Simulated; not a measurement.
## ZnSe (Stilleite, F-43m): optical mode 1 T2, doublet against strain, fitted and tested on a withheld row

System: ZnSe (Stilleite, F-43m), 1 Zn and 1 Se in the cell. From the study “ZnSe (Stilleite, F-43m) under uniaxial strain along [001]”.

Method: DFT LDA, scalar-relativistic, plane waves, PAW; PAW set soft_1. Settings shared by all rows: cutoff 420 eV. With the field response the log warns that the k mesh is coarse for the force constants too, so the frequencies are to be taken as unconverged. These are harmonic frequencies at zero temperature: anharmonic shifts, linewidths and thermal expansion are left out. The PAW files were made for PBE; the program adapts parts of them to the functional of the run, but their partial waves stay those of PBE, an approximation that was not tested in this session. Only the zone centre was solved, so an instability at another wavevector cannot show here.

Without the LO-TO term; optical modes are counted from below at rest and tracked from member to member by their patterns, and modes that stay within 0.3 cm⁻¹ of each other stand once; labels, where given, are those at rest; the edges not held and the atoms are relaxed in each cell.

Computed values, one withheld:

```tsv
strain (%)	optical mode 1 T2, doublet (cm⁻¹)
-4	222.18
-3	?
-2	220.23
-1	219.08
0	217.80
1	216.46
2	214.99
3	213.41
4	211.75
```

Choose a law, fit it, and give the withheld optical mode 1 T2, doublet (strain = -3 %).

**Law.** A mode that keeps its pattern shifts smoothly with strain, linearly at first; a cubic holds the slope and its change. In symbols, ω = c0 + c1 x + c2 x² + c3 x³, x in %, with optical mode 1 T2, doublet in cm⁻¹.

**Fit.** Least squares on 8 rows gives c0 = 217.817, c1 = -1.3126, c2 = -0.053247 and c3 = 5.3828e-4.

```tsv
strain (%)	computed	fit	computed − fit
-4	222.18	222.181	-0.001
-2	220.23	220.225	0.005
-1	219.08	219.076	0.004
0	217.80	217.817	-0.017
1	216.46	216.452	0.008
2	214.99	214.983	0.007
3	213.41	213.415	-0.005
4	211.75	211.749	0.001
```

At zero strain the mode shifts by -1.31 cm⁻¹, or -0.603 %, for each percent of strain.

**Prediction.** At strain = -3 % the law predicts 221.261 cm⁻¹. The computed value is 221.26 cm⁻¹, within one unit of its last digit of the prediction. The row lies between fitted rows, so this is an interpolation. The miss is of the size of the rounding of the printed values.

Measured cost of this study's runs, whether or not they are used above (LDA, ZnSe, 2 atoms, cutoff 420 eV), all on 4 threads of Arm Neoverse V1, shared host:

| run | k-mesh | runs | wall time |
| --- | --- | --- | --- |
| cell relaxation | 8×8×8 | 1 | 4.5 s |
| cell relaxation | 12×12×12 | 9 | 4.5 to 16 s each |
| DFPT phonons | 12×12×12 | 9 | 64 s to 3.8 min each |

[Logs are printed without paths, hosts, clocks, repeated set-up lines and the standing remarks that a program may print on its own settings, such as how far it seeks lower states.]

[Hosts, paths, dates, database ids (printed as entryN), source tags and the programs' standing remarks are cut or masked in the printed files.]
